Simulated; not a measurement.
**Formation energy and levels of the hydrogen interstitial H_i (bond centre, by O) in SrO (Fm-3m)**

Charge states of H_i (bond centre, by O) in SrO (Fm-3m), set against the band edges. Model: a cell of 54 host atoms with 1 H put in.

Method: place-levels on r2SCAN runs: charge-transition levels and formation energies with image-charge correction and potential alignment at the atomic sites; PAW set soft_1.

Most raw output is cut from this account.

### Step 1. The starting structure

The cell holds 55 atoms: 27 Sr, 27 O and 1 H. Cell: a = 10.947 Å, b = 10.947 Å, c = 10.947 Å, α = 60.0°, β = 60.0°, γ = 60.0°. It derives from SrO (space group Fm-3m). Nearest the centre at fractional (0.583, 0.583, 0.417): H55 at 0.00 Å, Sr27 at 1.29 Å, O52 at 1.29 Å, O34 at 2.88 Å, O36 at 2.88 Å, O46 at 2.88 Å, O48 at 2.88 Å, Sr31 at 2.88 Å.

Structure file:

```xyz
55
Lattice="0.0000 7.7404 7.7404 7.7404 0.0000 7.7404 7.7404 7.7404 0.0000" Properties=species:S:1:pos:R:3 pbc="T T T"
Sr    2.5801    2.5801    2.5801
O     0.0000    0.0000    0.0000
Sr    5.1603    5.1603    2.5801
O     2.5801    2.5801    0.0000
Sr    7.7404    7.7404    2.5801
O     5.1603    5.1603    0.0000
Sr    5.1603    2.5801    5.1603
O     2.5801    0.0000    2.5801
Sr    7.7404    5.1603    5.1603
O     5.1603    2.5801    2.5801
Sr   10.3205    7.7404    5.1603
O     7.7404    5.1603    2.5801
Sr    7.7404    2.5801    7.7404
O     5.1603    0.0000    5.1603
Sr   10.3205    5.1603    7.7404
O     7.7404    2.5801    5.1603
Sr   12.9007    7.7404    7.7404
O    10.3205    5.1603    5.1603
Sr    2.5801    5.1603    5.1603
O     0.0000    2.5801    2.5801
Sr    5.1603    7.7404    5.1603
O     2.5801    5.1603    2.5801
Sr    7.7404   10.3205    5.1603
O     5.1603    7.7404    2.5801
Sr    5.1603    5.1603    7.7404
O     2.5801    2.5801    5.1603
Sr    7.7404    7.7404    7.7404
O     5.1603    5.1603    5.1603
Sr   10.3205   10.3205    7.7404
O     7.7404    7.7404    5.1603
Sr    7.7404    5.1603   10.3205
O     5.1603    2.5801    7.7404
Sr   10.3205    7.7404   10.3205
O     7.7404    5.1603    7.7404
Sr   12.9007   10.3205   10.3205
O    10.3205    7.7404    7.7404
Sr    2.5801    7.7404    7.7404
O     0.0000    5.1603    5.1603
Sr    5.1603   10.3205    7.7404
O     2.5801    7.7404    5.1603
Sr    7.7404   12.9007    7.7404
O     5.1603   10.3205    5.1603
Sr    5.1603    7.7404   10.3205
O     2.5801    5.1603    7.7404
Sr    7.7404   10.3205   10.3205
O     5.1603    7.7404    7.7404
Sr   10.3205   12.9007   10.3205
O     7.7404   10.3205    7.7404
Sr    7.7404    7.7404   12.9007
O     5.1603    5.1603   10.3205
Sr   10.3205   10.3205   12.9007
O     7.7404    7.7404   10.3205
Sr   12.9007   12.9007   12.9007
O    10.3205   10.3205   10.3205
H     7.7404    7.7404    9.0305
```

The host's dielectric constants go in as inputs: 3.86 for the electrons alone, 21.43 with the ions, computed on the host (DFPT, PBEsol, on the r2SCAN cell), and a cell off the functional's own equilibrium shifts the ionic part.

The cell's shortest repeat is 10.9 Å.

### Step 2. Charge states

Levels follow from differences of total energies between charge states, each relaxed by itself.

Each atom starts 0.05 Å or so off its site in a random direction: a symmetric start keeps its symmetry, and would miss off-centre moves and Jahn–Teller distortions. Forces are taken at one point at (¼, ¼, ¼). The cell holds 1 electron more than the neutral one, with a uniform background that keeps it neutral on the whole.

The sampling was tested on the host first: at the k-points planned (1x1x1 shifted 0.25 0.25 0.25) its energy lies 0.003 eV an atom from the dense-mesh value, under the bound of 0.02 eV set for this test; that bounds the host's error, not the defect's.

One state's input; the others differ in charge, spin, start and seed, and in occupations where the table says so.

The input, qm1.relax/input.yaml:

```yaml
crystal:
  lattice:
    - [0.0, 2.58013597, 2.58013597]
    - [2.58013597, 0.0, 2.58013597]
    - [2.58013597, 2.58013597, 0.0]
  atoms:
    - { symbol: Sr, position: [0.5, 0.5, 0.5] }
    - { symbol: O, position: [0.0, 0.0, 0.0] }
  supercell: [3, 3, 3]
  defects:
    - { interstitial: { symbol: H, position: [0.583333, 0.583333, 0.416667] } }
total_charge: -1
basis:
  ecutwfc: 500
  xc_grid: 2
hamiltonian:
  xc: r2scan
  pseudopotentials: { kind: paw, paw: { folder: soft_1 } }
kpoints:
  mp_grid: { grid: [1, 1, 1], shift: [0.25, 0.25, 0.25] }
scf:
  occupations: { method: fixed }
  max_iter: 60
output:
  forces: true
  charged_corrections: { epsilon: 3.86, static_epsilon: 21.43 }
relax:
  f_tol: 0.02
  max_steps: 80
  random_displacement: { amplitude: 0.05, seed: 1766 }
checkpoint:
  write: "../qm1.relax.run"
  compress: false
  write_wavefunctions: true
  write_every: 100000
```

Run with:

```console
dft run input.yaml --threads 4 --pin off --max-ram 15073MiB --backend cpu --events-out ev --progress --plain --runs-dir out
```

Defect states can disperse in a cell of this size, so the energy is taken again at a 2×2×2 shifted mesh, on the relaxed structure.

The run of this state that the levels use, under r2SCAN:

The input, qm1.point/input.yaml:

```yaml
crystal:
  checkpoint: "../qm1.relax.run"
  host: checkpoint
total_charge: -1
basis:
  ecutwfc: 500
  xc_grid: 2
hamiltonian:
  xc: r2scan
  pseudopotentials: { kind: paw, paw: { folder: soft_1 } }
kpoints:
  mp_grid: { grid: [2, 2, 2], shift: [0.5, 0.5, 0.5] }
scf:
  occupations: { method: fermi_dirac, width: 0.01 }
  max_iter: 60
output:
  forces: true
  eigenvalues: true
  charged_corrections:
    epsilon: 3.86
    static_epsilon: 21.43
    defect_position: [0.583333, 0.583333, 0.416667]
  eigenstates: { localisation: true }
  populations: true
  band_densities: [{ bands: [v1, v1] }, { bands: [c1, c1] }]
  write_density: true
  write_potential: true
  volumetric_format: npy
checkpoint:
  read: "../qm1.relax.run"
  write: "../qm1.point.run"
  compress: false
  write_wavefunctions: false
  write_every: 100000
```

Relaxations under r2SCAN at one point at (¼, ¼, ¼); times on 4 threads of Arm Neoverse V1, shared host:

```
charge  moment (μB)  occupations    outcome  steps  largest displacement against the far atoms (Å)     time
    −1            0        fixed  converged     15                                            1.82  4.8 min
     0            1        fixed  converged      9                                            1.06  8.3 min
    +1            0        fixed  converged     10                                            1.07  3.4 min
```

Single points under r2SCAN at a 2×2×2 shifted mesh; times on 4 threads of Arm Neoverse V1, shared host:

```
charge  moment (μB)  occupations    outcome     time
    −1            0  fermi-dirac  converged  2.4 min
     0            1  fermi-dirac  converged  5.5 min
    +1            0  fermi-dirac  converged  2.6 min
```

Distances (Å) from H55 to the nearest atoms after relaxation with r2SCAN:

```
charge  moment (μB)       1.       2.       3.       4.      5.      6.
    −1            0  Sr 2.19  Sr 2.19  Sr 2.19  Sr 2.19  O 2.46  O 2.46
     0            1   O 1.06  Sr 2.32  Sr 2.32  Sr 2.32  O 3.08  O 3.08
    +1            0   O 0.96  Sr 2.35  Sr 2.36  Sr 2.36  O 2.84  O 2.84
```

### Step 3. Levels against the band edges, r2SCAN

A charged cell interacts with its images and the background, and its potential has another zero than the host's. place-levels removes the first by a point-charge model, screened by the static dielectric constant since the ions have relaxed around the charge, and the second by comparing potentials at atoms far from the defect.

The host is a run of the defect-free crystal in the same cutoffs, grids and k-points, so that basis and sampling errors cancel in part in the differences. Its band edges come from a run of the primitive cell that searches the zone for them. Chemical potentials are energies per atom of H (H2 molecule), run with the same functional and cutoff.

The input, levels.point.yaml:

```yaml
host:
  run: host.point.run
  levels_from: { run: edges.point.run }
states: [qm1.point.run, q0_M1.point.run, qp1.point.run]
geometry_from:
  qm1.point.run: qm1.relax.run
  q0_M1.point.run: q0_M1.relax.run
  qp1.point.run: qp1.relax.run
chemical_potentials:
  H:
    energy: -15.945394
    dataset: "<sha256 of the dataset>"
epsilon: 3.86
static_epsilon: 21.43
vertical:
  - { from: qm1.point.run, to: qm1.point_neutral.run }
  - { from: qp1.point.run, to: qp1.point_neutral.run }
```

Run with:

```console
dft place-levels levels.point.yaml -- --threads 4 --pin off --max-ram 15073MiB
```

It took 0.41 s on 4 threads of Arm Neoverse V1, shared host.

Under r2SCAN the gap is 3.80 eV, (+1/0) 3.74, (0/−1) 1.60 eV; the steps are inverted, so the lowest state changes at (+1/−1) 2.67 eV.

Levels between the charges placed, in eV above the valence top:

```
        gap (eV)  (+1/0)  (0/−1)
r2SCAN      3.80    3.74    1.60
```

Corrections by state:

```
charge  moment (μB)  image terms and alignment (eV)  band filling (eV)  ε used  over the lowest of its charge, as the program ranks them, band filling apart (eV)
    +1          0.0                           0.150                  -   21.43                                                                              0.000
     0          1.0                           0.000                  -       -                                                                              0.000
    −1          0.0                           0.070                  -   21.43                                                                              0.000
```

The charged structures listed were also run neutral, and place-levels reads from each pair, by the potential or the spins, how wide the charge is by which they differ; that can be the carrier of either run.

```
charge  rms radius (Å)  spread where it is widest against the cell (Å)  wide from (Å)  reading
    +1             5.8                                            3.45           1.55     wide
    −1             2.2                                            1.29           1.55   narrow
```

The neutral runs of these pairs need not share the spin of the lowest neutral state, and very wide values only mean spread over the cell.

From the program's caveats on the states, each cut to its opening words:

- charge +1: it parts from the run at its places by a charge that spreads by about 3.5 Å along one vector (1.5 Å or more is wide), by its potential at epsilon 3.86, taken [...]
- charge +1, 0 (1 μB), −1: its alignment with the host at atomic sites is doubtful: the cell is too small to show whether the defect's potential has decayed: take a larger one
- charge 0 (1 μB): flagged: stability check not made

Chemical potentials of the elements' reference phases, run alike. Formation energies (elemental references), with the Fermi level at the valence top and at the conduction bottom (gap 3.80 eV):

```
charge  at valence top (eV)  at conduction bottom (eV)  correction included (eV)
    +1                -1.31                       2.49                      0.15
     0                 2.43                       2.43                      0.00
    −1                 4.02                       0.23                      0.07
```

Fermi level (eV), lowest formation energy (eV) and a bar from the least value:
```
     0.00      -1.31 
     0.35      -0.97 ####
     0.69      -0.62 ########
     1.04      -0.28 ############
     1.38       0.07 ################
     1.73       0.41 ####################
     2.07       0.76 ########################
     2.42       1.11 ############################
     2.76       1.26 ##############################
     3.11       0.92 ##########################
     3.45       0.57 ######################
     3.80       0.23 ##################
```

### Step 4. The same at the relaxations' own k-points

The relaxations' own energies give the levels at their sampling, for comparison.

The input, levels.relax_mesh.yaml:

```yaml
host:
  run: host.relax.run
  levels_from: { run: edges.relax.run }
states: [qm1.relax.run, q0_M1.relax.run, qp1.relax.run]
chemical_potentials:
  H:
    energy: -15.945394
    dataset: "<sha256 of the dataset>"
```

Run with:

```console
dft place-levels levels.relax_mesh.yaml -- --threads 4 --pin off --max-ram 15073MiB
```

Run time: 0.15 s. Hardware: 4 threads.

Levels between neighbouring charges, in eV above the valence top:

```
                        gap (eV)  (+1/0)  (0/−1)
one point at (¼, ¼, ¼)      3.80    3.70    1.62
  a 2×2×2 shifted mesh      3.80    3.74    1.60
```

Going from one point at (¼, ¼, ¼) to a 2×2×2 shifted mesh moves the levels that carry no band-filling term by up to 0.04 eV and formation energies against the elements by up to 0.05 eV.

### Step 5. Levels against the band edges, PBEsol

PBEsol on the same structure is run to see how far the result rests on the functional, though not on the errors that semilocal functionals share; the sampling changes too, to one point at (¼, ¼, ¼), so differences hold both changes.

The input, qm1.pbesol/input.yaml:

```yaml
crystal:
  checkpoint: "../qm1.relax.run"
  host: checkpoint
total_charge: -1
basis:
  ecutwfc: 420
  xc_grid: 2
hamiltonian:
  xc: pbesol
  pseudopotentials: { kind: paw, paw: { folder: soft_1 }, xc_functional: pbe }
kpoints:
  mp_grid: { grid: [1, 1, 1], shift: [0.25, 0.25, 0.25] }
scf:
  occupations: { method: fermi_dirac, width: 0.01 }
  max_iter: 60
output:
  forces: true
  eigenvalues: true
  charged_corrections:
    epsilon: 3.86
    static_epsilon: 21.43
    defect_position: [0.583333, 0.583333, 0.416667]
  eigenstates: { localisation: true }
  populations: true
  band_densities: [{ bands: [v1, v1] }, { bands: [c1, c1] }]
  write_density: true
  write_potential: true
  volumetric_format: npy
checkpoint:
  write: "../qm1.pbesol.run"
  compress: false
  write_wavefunctions: false
  write_every: 100000
```

Run time: 30 s. Hardware: 4 threads; peak memory 1.6 GiB; 1.9 min of CPU time.

The input, levels.pbesol.yaml:

```yaml
host:
  run: host.pbesol.run
states: [qm1.pbesol.run, q0_M1.pbesol.run, qp1.pbesol.run]
geometry_from:
  qm1.pbesol.run: qm1.relax.run
  q0_M1.pbesol.run: q0_M1.relax.run
  qp1.pbesol.run: qp1.relax.run
chemical_potentials:
  H:
    energy: -15.609228
    dataset: "<sha256 of the dataset>"
```

Run with:

```console
dft place-levels levels.pbesol.yaml -- --threads 4 --pin off --max-ram 15073MiB
```

The job ended after 0.19 s (4 threads).

Under PBEsol the gap is 3.20 eV, (+1/0) 3.25 (outside the gap), (0/−1) 1.52 eV; the steps are inverted, so the lowest state changes at (+1/−1) 2.38 eV.

### Step 6. What a wrong or other choice does

A choice is tested by changing it alone.

levels.try0.yaml is levels.point.yaml with these lines changed:

```diff
-epsilon: 3.86
-static_epsilon: 21.43
+epsilon: 5.13
+static_epsilon: 28.5
```

Run with:

```console
dft place-levels levels.try0.yaml -- --threads 4 --pin off --max-ram 15073MiB
```

The job ended after 0.39 s (4 threads of Arm Neoverse V1, shared host).

The change: dielectric constants a third too high.

Levels in eV above the valence top; the changed ones are not the defect's:

```
           gap (eV)  (+1/0)  (0/−1)
  changed      3.80    3.75    1.58
as set up      3.80    3.74    1.60
```

The largest shift is 0.02 eV.

### Step 7. The ladder

Levels between neighbouring charges, in eV above each run's own valence top:

```
                                        gap (eV)  (+1/0)  (0/−1)  CPU time a state at this stage (restarts are quicker than cold starts)
            r2SCAN, 2×2×2 shifted mesh      3.80    3.74    1.60                                                                  14 min
PBEsol on r2SCAN structures, (¼, ¼, ¼)      3.20    3.25    1.52                                                                 2.8 min
```

### Step 8. Outcome

```
gap of the host                                                             : 3.80 eV (r2SCAN)
level (plus 1/0)                                                            : 3.74 eV above the valence top, not a change between lowest states
level (0/minus 1)                                                           : 1.60 eV above the valence top, not a change between lowest states
level (plus 1/minus 1)                                                      : 2.67 eV above the valence top
lowest of the charges placed, just above the valence top (0.02 eV)          : +1
lowest of the charges placed, just below the conduction bottom (0.02 eV)    : −1
lowest formation energy at mid-gap of the charges run, elemental references : 0.59 eV
```

What this shows: Of the charges placed (−1, 0 and +1), the lowest changes at 2.67 eV (+1/−1) above the valence top, in a gap of 3.80 eV. (+1/−1) passes over charge 0, which lies 1.07 eV above the two there; a lower structure or spin state of it, if missed, would change that. Charges above +1 and below −1 were not placed, so these runs say nothing of levels that involve them. States placed: +1 at 0 μB; 0 at 1 μB; −1 at 0 μB. Other spin states or structures, where not listed, weren't placed. At charge −1, 0 and +1 the atom put in ends up to 1.8 Å from its starting place, so the name tells the start alone and the levels can join different sites. H is taken at its element; compounds, which aren't counted here, bound the chemical potentials and would shift these formation energies. Going from one point at (¼, ¼, ¼) to a 2×2×2 shifted mesh moves the levels that carry no band-filling term by up to 0.04 eV and formation energies against the elements by up to 0.05 eV. The program doubts the alignment of potentials for at least one state, a sign that the cell is small. Keep in mind: r2SCAN makes the gap too small and tends to spread out bound carriers; where a gas molecule sets a chemical potential or the host's formation energy, its binding is uncorrected.

[Logs are printed without paths, hosts, clocks, repeated set-up lines and the standing remarks that a program may print on its own settings, such as how far it seeks lower states.]

[Hosts, paths, dates, database ids (printed as entryN), source tags and the programs' standing remarks are cut or masked in the printed files.]

[Where a table of states has a column of steps, it counts the stored structures, which are thinned; the runs took as many ionic steps or more.]

[A defect's name tells the site on which it was built; relaxed atoms can leave that site.]

[For some hosts the program warned that the k-mesh of the response run may be too coarse for force constants and the static dielectric constant; such warnings are not shown here.]
